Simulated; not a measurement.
**A convergence test on ZrSe2 (P-3m1): k mesh of the density**

Aim: see how gap, energy and time of ZrSe2 (P-3m1) follow the k mesh of the density.

Method: DFT, PBE, plane waves, PAW; PAW set soft_1.

### Step 1. Set-up

It takes space group P-3m1 (No. 164, trigonal). Conventional cell: a = 3.766 Å, b = 3.766 Å, c = 6.150 Å, α = 90.00°, β = 90.00°, γ = 120.00°. Nearest to Zr lie 6 Se at 2.69 Å. Nearest to Se lie 3 Zr at 2.69 Å. Farther neighbours and most contacts between anions are not listed.

Geometry: measured lattice cell, ions relaxed with PBE; the structure entry is the Materials Project's. The runs that relaxed it are not among those shown.

### Step 2. k mesh of the density: 3×3×2

Input file input.yaml:

```yaml
crystal:
  lattice:
    - [3.766, 0.0, 0.0]
    - [-1.883, 3.261452, 0.0]
    - [0.0, 0.0, 6.15]
  atoms:
    - { symbol: Zr, position: [0.0, 0.0, 0.0] }
    - { symbol: Se, position: [0.6666666667, 0.3333333333, 0.7419461872] }
    - { symbol: Se, position: [0.3333333333, 0.6666666667, 0.2580538128] }
kpoints:
  mp_grid: { grid: [3, 3, 2] }
  band_path:
    path:
      - [0.0, 0.0, 0.0]
      - [0.49999998, 3.0e-08, 0.0]
      - [0.33333332, 0.33333337, 0.0]
      - [0.0, 0.0, 0.5]
      - [0.49999998, 3.0e-08, 0.5]
      - [0.33333332, 0.33333337, 0.5]
    npoints: 1
hamiltonian:
  xc: pbe
  pseudopotentials: { kind: paw, paw: { folder: soft_1 } }
scf:
  occupations: { method: fixed }
  n_extra_bands: 5
output:
  eigenvalues: true
```

On the command line:

```console
$ dft run input.yaml --threads 3 --pin off --max-ram 92160MiB --backend cuda --events-out ev --progress --plain --runs-dir out --devices 1 --max-vram 13GiB
```

Numbers of over 12 decimals in the logs are rounded to 6 here.

What it wrote:

```text
scf.n_extra_bands = 5 over 22 filled bands (N_el = 44.0): the run solves 27 bands
GPUs: using 1 of 1 available (devices: 1).
Engine: dft, x86_64-unknown-linux-gnu
Pseudopotentials: kind: paw
Pseudopotential: Zr, paw, valence charge 12, recommended cutoff 420 eV (normal), soft_1/Zr.paw
Pseudopotential: Se, paw, valence charge 16, recommended cutoff 420 eV (normal), soft_1/Se.paw
Functional definition: PBE
  parameter kappa = 0.804
  parameter beta = 0.066725
  exchange = pbe_x(kappa = kappa, mu = beta*pi^2/3)
  correlation = pbe_c(beta = beta)
device memory: the entry about to start is reckoned to put 1.7 GiB on a device that reports 54.3 GiB free (of which the cap on the GPU budget leaves the run 13.0 GiB)
GPU FFT provider: cuFFT
GPU libraries: cuBLAS 13.8.2, cuFFT 12.4.0, cuSOLVER 12.3.4
Crystal: 3 atoms, lattice volume = 75.538 Å³
Basis set: ecut = 420 eV, 1473 PW (Γ)
Bands: 27, of which v1, the nominal top of the filled ones, is band 22 counted from 1 (21 counted from 0)
Symmetry: 12 space group operations
Space group: P-3m1 (ITA 164), of the structure as read, at distance tolerance 4.2e-5 Å
k-points: 6 of 18
Non-local potential: Zr, projectors of the file, l = 0: 3, l = 1: 2, l = 2: 2, l = 3: 1
Non-local potential: Se, projectors of the file, l = 0: 2, l = 1: 2, l = 2: 3, l = 3: 1
PAW form: soft (Blöchl's): semilocal exchange-correlation on the pseudo side does not see the compensation charge
PAW one-centre angular grid: Zr, 590 points (default); XC on 64 Gauss nodes
PAW one-centre angular grid: Se, 590 points (default); XC on 64 Gauss nodes
Initial density: superposition of atomic densities (chi_scale 0.1, normalization cell, long waves kept (reshape's long-wave potential 0.07 eV rms))
Initial wavefunctions: pseudopotential atomic-orbital guess
GPU buffer pool allocated for 32805 grid points (all kernels)
GPU transforms: local potential and band sums: pruned to the plane-wave sphere, on 25×25×45
Functional: x = pbe(κ = 0.804, μ = 0.219515), c = pbe(β = 0.066725)
SCF iter   1: F=—  HF=-15128.970234 eV  |F-HF|=—  |Δ(HF+E_count)|=         —  Δρ=8.99e-2  dr2=2.47e1  ethr=3.10e-3  ⟨swp⟩=4.7  Hψ=586  notcnv=0  defer=15
preconditioner: auto → Resta (q_TF=auto, 2.493 Å⁻¹)  ε∞=7.1  [insulator: Δε(μ)=0.000 eV  Ē_g=6.937 eV  n_scr=22 (ndim 8)  ℏωp=17.1 eV  f_vac=0.019  ε∞_Penn≈7.1]
SCF iter   2: F=—  HF=-15126.240643 eV  |F-HF|=—  |Δ(HF+E_count)|=    2.73e0  Δρ=3.67e-2  dr2=1.37e0  ethr=3.10e-3  ⟨swp⟩=3.0  Hψ=380  notcnv=0  defer=13
SCF iter   3: F=—  HF=-15125.902100 eV  |F-HF|=—  |Δ(HF+E_count)|=   3.39e-1  Δρ=2.08e-2  dr2=4.20e-1  ethr=3.10e-3  ⟨swp⟩=2.3  Hψ=237  notcnv=0  defer=14
SCF iter   4: F=—  HF=-15125.809455 eV  |F-HF|=—  |Δ(HF+E_count)|=   9.26e-2  Δρ=5.22e-3  dr2=6.16e-2  ethr=9.54e-4  ⟨swp⟩=2.2  Hψ=239  notcnv=0  defer=13
SCF iter   5: F=—  HF=-15125.799562 eV  |F-HF|=—  |Δ(HF+E_count)|=   9.89e-3  Δρ=3.31e-3  dr2=2.01e-2  ethr=1.40e-4  ⟨swp⟩=2.0  Hψ=289  notcnv=0  defer=16
SCF iter   6: F=—  HF=-15125.798260 eV  |F-HF|=—  |Δ(HF+E_count)|=   1.30e-3  Δρ=9.68e-4  dr2=1.26e-3  ethr=4.58e-5  ⟨swp⟩=2.3  Hψ=208  notcnv=0  defer=16
SCF iter   7: F=—  HF=-15125.798556 eV  |F-HF|=—  |Δ(HF+E_count)|=   2.96e-4  Δρ=1.73e-4  dr2=3.72e-5  ethr=2.87e-6  ⟨swp⟩=2.0  Hψ=218  notcnv=0  defer=16
SCF iter   8: F=—  HF=-15125.798629 eV  |F-HF|=—  |Δ(HF+E_count)|=   7.33e-5  Δρ=7.28e-5  dr2=6.66e-6  ethr=8.46e-8  ⟨swp⟩=2.0  Hψ=224  notcnv=0  defer=7
SCF iter   9: F=—  HF=-15125.798634 eV  |F-HF|=—  |Δ(HF+E_count)|=   5.08e-6  Δρ=2.22e-5  dr2=6.81e-7  ethr=1.51e-8  ⟨swp⟩=2.0  Hψ=201  notcnv=0  defer=9
SCF iter  10: F=-15125.798634 eV  HF=-15125.798634 eV  |F-HF|=1.64e-8  |Δ(HF+E_count)|=   4.65e-7  Δρ=8.45e-6  dr2=8.82e-8  ethr=2.27e-10  ⟨swp⟩=9.3  Hψ=567  notcnv=0
SCF 1 converged in 10 iterations: F = -15125.798634 eV  dr2 = 8.82e-8
[...]
device memory: the entry about to start is reckoned to put 1.1 GiB on a device that reports 50.6 GiB free (of which the cap on the GPU budget leaves the run 13.0 GiB)
NSCF: frozen V_eff on 6 k-points
SCF converged after 10 iterations
Free energy (F): -15125.798634 eV
Harris-Foulkes:  -15125.798634 eV  (|F-HF|=1.64e-8)
Internal energy: -15125.798634 eV  (E = F + TS)
E sigma→0 (E₀):  -15125.798634 eV
Fermi energy:    8.883012 eV
--- Per-component energies (eV) ---
  E_band       = -892.789321
  E_kinetic    = 538.431781
  E_local      = -6184.614634  (includes V_loc(G=0)·N_el)
  E_nonlocal   = -636.451090
  E_hartree    = 3112.305873
  E_xc         = -326.307030
  E_vxc        = -365.308252  (∫ρ·V_xc dr)
  E_paw        = -7223.221011  (= ΣΔE_a)
  E_vpaw       = -469.458835  (= ΣTr[D̂ρ^β])
  E_aug_tail   = -0.000795  (compensation charges beyond the density's cutoff)
  E_ewald      = -4405.941730
  E_smearing   = -0.000000  (= −TS)
  E_closure    = 0.000000  (closes the sum)
  Σ components = -15125.798634   (vs F -15125.798634, Δ=0.00e0)
--- Band table (eV; the first three rows and the last of 6) ---
  k-point 0: bands = [... 18 lower, 6.1950, 8.8545, 8.8545, 8.8830, 9.8231, 9.8231, 10.1741, 12.9697, ... 1 higher]
  k-point 1: bands = [... 18 lower, 6.2539, 6.6009, 8.6464, 8.6464, 9.7925, 9.7925, 10.6351, 13.4257, ... 1 higher]
  k-point 2: bands = [... 18 lower, 5.7981, 6.4217, 7.4395, 7.5604, 9.3838, 11.1086, 11.3607, 13.4391, ... 1 higher]
  k-point 5: bands = [... 18 lower, 5.4844, 6.3366, 6.7639, 6.7639, 10.5912, 10.8983, 10.8983, 13.7035, ... 1 higher]
```

Wall time 6.4 s (1 × NVIDIA H100 80GB HBM3 (shared by 6 runs) with 3 threads of AMD EPYC 7R13 (Zen 3), shared host); peak memory 0.89 GiB; 4.7 s of CPU time.

Numbers from this step:

```
gap                  : 0.1227 eV
valence top at       : Γ
conduction bottom at : L
least direct gap     : 0.9401 eV
```

The gap is indirect, with the least direct gap 0.82 eV higher.

### Step 3. k mesh of the density: 6×6×2

input.yaml: that of step 2 with these lines changed.

```diff
@@ -10,3 +10,3 @@
 kpoints:
-  mp_grid: { grid: [3, 3, 2] }
+  mp_grid: { grid: [6, 6, 2] }
   band_path:
@@ -28 +28,5 @@
   eigenvalues: true
+  write_density: true
+  write_potential: true
+  elf: true
+  volumetric_format: npy
```

What it wrote:

```text
[...]
GPUs: using 1 of 1 available (devices: 1).
[...]
GPU FFT provider: cuFFT
GPU libraries: cuBLAS 13.8.2, cuFFT 12.4.0, cuSOLVER 12.3.4
Crystal: 3 atoms, lattice volume = 75.538 Å³
Basis set: ecut = 420 eV, 1473 PW (Γ)
Bands: 27, of which v1, the nominal top of the filled ones, is band 22 counted from 1 (21 counted from 0)
Symmetry: 12 space group operations
[...]
k-points: 14 of 72
[...]
--- Band table (eV; the first three rows and the last of 14) ---
  k-point 0: bands = [... 18 lower, 6.1833, 8.8070, 8.8070, 8.8415, 9.8627, 9.8627, 10.2231, 12.9714, ... 1 higher]
  k-point 1: bands = [... 18 lower, 6.2433, 6.5654, 8.5995, 8.5995, 9.8313, 9.8313, 10.6758, 13.4272, ... 1 higher]
  k-point 2: bands = [... 18 lower, 6.3061, 7.0938, 8.0804, 8.5930, 9.7910, 10.5821, 10.6687, 12.7033, ... 1 higher]
  k-point 13: bands = [... 18 lower, 5.4617, 6.3053, 6.7472, 6.7472, 10.6486, 10.9204, 10.9204, 13.7270, ... 1 higher]
[key lines of the parts left out:]
SCF converged after 10 iterations
Free energy (F): -15126.050232 eV
Fermi energy:    8.841525 eV
```

The job ended after 7.7 s (1 × NVIDIA H100 80GB HBM3 (shared by 6 runs) with 3 threads; peak memory 0.93 GiB).

This step gave:

```yaml
gap: 0.1932 eV
valence_top_at: Γ
conduction_bottom_at: L
least_direct_gap: 1.021 eV
```

The gap is 0.193 eV, +0.070 eV from the run before at this level.

### Step 4. k mesh of the density: 12×12×4 (the default)

input.yaml, the sections that differ from step 3:

```yaml
kpoints:
  mp_grid: { grid: [12, 12, 4] }
  band_path:
    path:
      - [[0.0, 0.0, 0.0], [0.49999998, 3.0e-08, 0.0], [0.33333332, 0.33333337, 0.0], [0.0, 0.0, 0.0], [0.0, 0.0, 0.5], [0.49999998, 3.0e-08, 0.5], [0.33333332, 0.33333337, 0.5], [0.0, 0.0, 0.5]]
      - [[0.49999998, 3.0e-08, 0.5], [0.49999998, 3.0e-08, 0.0]]
      - [[0.33333332, 0.33333337, 0.5], [0.33333332, 0.33333337, 0.0]]
    npoints: 10
scf:
  occupations: { method: fermi_dirac, width: 0.02 }
  n_extra_bands: 5
# crystal, hamiltonian, output: as in step 3
```

What it wrote:

```text
[...]
GPUs: using 1 of 1 available (devices: 1).
[...]
GPU FFT provider: cuFFT
GPU libraries: cuBLAS 13.8.2, cuFFT 12.4.0, cuSOLVER 12.3.4
Crystal: 3 atoms, lattice volume = 75.538 Å³
Basis set: ecut = 420 eV, 1473 PW (Γ)
Bands: 27, of which v1, the nominal top of the filled ones, is band 22 counted from 1 (21 counted from 0)
Symmetry: 12 space group operations
[...]
k-points: 69 of 576
[...]
--- Band table (eV; the first three rows and the last of 69) ---
  k-point 0: bands = [... 18 lower, 6.1822, 8.7973, 8.7973, 8.8305, 9.8749, 9.8749, 10.2344, 12.9728, ... 1 higher]
  k-point 1: bands = [... 18 lower, 6.2116, 7.7224, 8.6916, 8.6916, 9.8594, 9.8594, 10.5700, 13.1942, ... 1 higher]
  k-point 2: bands = [... 18 lower, 6.2426, 6.5557, 8.5897, 8.5897, 9.8432, 9.8432, 10.6851, 13.4291, ... 1 higher]
  k-point 68: bands = [... 18 lower, 5.4583, 6.2992, 6.7425, 6.7425, 10.6630, 10.9274, 10.9274, 13.7342, ... 1 higher]
[key lines of the parts left out:]
SCF converged after 9 iterations
Free energy (F): -15126.081213 eV
Fermi energy:    8.936970 eV
```

Elapsed: 7 s, on 1 × NVIDIA H100 80GB HBM3 (shared by 6 runs) with 3 threads; peak memory 0.94 GiB; 5.4 s of CPU time.

Numbers from this step:

| Item | Value |
| --- | --- |
| gap | 0.2121 eV |
| valence top at | Γ |
| conduction bottom at | L |
| least direct gap | 1.044 eV |

The gap is 0.212 eV, +0.019 eV from the run before at this level.

### Step 5. k mesh of the density: 12×12×6

input.yaml, the sections that differ from step 4:

```yaml
kpoints:
  mp_grid: { grid: [12, 12, 6] }
  band_path:
    path:
      - [0.0, 0.0, 0.0]
      - [0.49999998, 3.0e-08, 0.0]
      - [0.33333332, 0.33333337, 0.0]
      - [0.0, 0.0, 0.5]
      - [0.49999998, 3.0e-08, 0.5]
      - [0.33333332, 0.33333337, 0.5]
    npoints: 1
scf:
  occupations: { method: fixed }
  n_extra_bands: 5
output:
  eigenvalues: true
# crystal, hamiltonian: as in step 4
```

What it wrote:

```text
[...]
GPUs: using 1 of 1 available (devices: 1).
[...]
GPU FFT provider: cuFFT
GPU libraries: cuBLAS 13.8.2, cuFFT 12.4.0, cuSOLVER 12.3.4
Crystal: 3 atoms, lattice volume = 75.538 Å³
Basis set: ecut = 420 eV, 1473 PW (Γ)
Bands: 27, of which v1, the nominal top of the filled ones, is band 22 counted from 1 (21 counted from 0)
Symmetry: 12 space group operations
[...]
k-points: 100 of 864
[...]
--- Band table (eV; the first three rows and the last of 100) ---
  k-point 0: bands = [... 18 lower, 6.1822, 8.7972, 8.7972, 8.8303, 9.8751, 9.8751, 10.2346, 12.9728, ... 1 higher]
  k-point 1: bands = [... 18 lower, 6.1967, 8.2337, 8.7438, 8.7438, 9.8674, 9.8674, 10.4567, 13.0822, ... 1 higher]
  k-point 2: bands = [... 18 lower, 6.2269, 7.2034, 8.6401, 8.6401, 9.8516, 9.8516, 10.6394, 13.3096, ... 1 higher]
  k-point 99: bands = [... 18 lower, 5.4583, 6.2992, 6.7424, 6.7424, 10.6632, 10.9274, 10.9274, 13.7343, ... 1 higher]
[key lines of the parts left out:]
SCF converged after 10 iterations
Free energy (F): -15126.081512 eV
Fermi energy:    8.830308 eV
```

The job ended after 7 s (1 × NVIDIA H100 80GB HBM3 (shared by 6 runs) with 3 threads; peak memory 0.93 GiB; 5.7 s of CPU time).

This step gave:

```yaml
gap: 0.2124 eV
valence_top_at: Γ
conduction_bottom_at: L
least_direct_gap: 1.045 eV
```

The gap is 0.212 eV, as in the run before at this level.

### Step 6. The series

Differences are against the last row; a negative gap means that bands overlap, and a run with a band path holds that path's time. Times are wall times on 1 × NVIDIA H100 80GB HBM3 (shared by 6 runs) with 3 threads of AMD EPYC 7R13 (Zen 3), shared host, good to a factor of about two.

```tsv
k mesh of the density	gap (eV)	direct gap (eV)	gap error (eV)	energy error (meV/atom)	irreducible k	time
3×3×2	0.123	0.940	−0.090	+94.3	6	6.4 s
6×6×2	0.193	1.021	−0.019	+10.4	14	7.7 s
12×12×4	0.212	1.044	−0.0003	+0.1	69	7 s
12×12×6	0.212	1.045	+0.000	+0.0	100	7 s
```

### Step 7. Summary of results

```yaml
3x3x2: 0.123 eV
6x6x2: 0.193 eV
12x12x4: 0.212 eV
12x12x6: 0.212 eV
```

What this shows: The gap holds to 0.02 eV from 6×6×2 on. At 3×3×2 the gap is off by −0.090 eV and the energy by +94 meV/atom. The gap is read over the mesh and added points near the edges, so meshes differ mainly through the density and, for a hybrid, the exchange operator.

[Paths, hosts, dates, memory and timing lines, banners, echoed tables and standing remarks are left out of the program output.]

[Logs are printed without paths, hosts, clocks, repeated set-up lines and the standing remarks that a program may print on its own settings, such as how far it seeks lower states.]

[Runs of the session that timed out or met a known fault of the program may be left out.]

[Cells called generated may have been cut or substituted from an entry of the Crystallography Open Database or the Materials Project.]

[Hosts, paths, dates, database ids (printed as entryN), source tags and the programs' standing remarks are cut or masked in the printed files.]
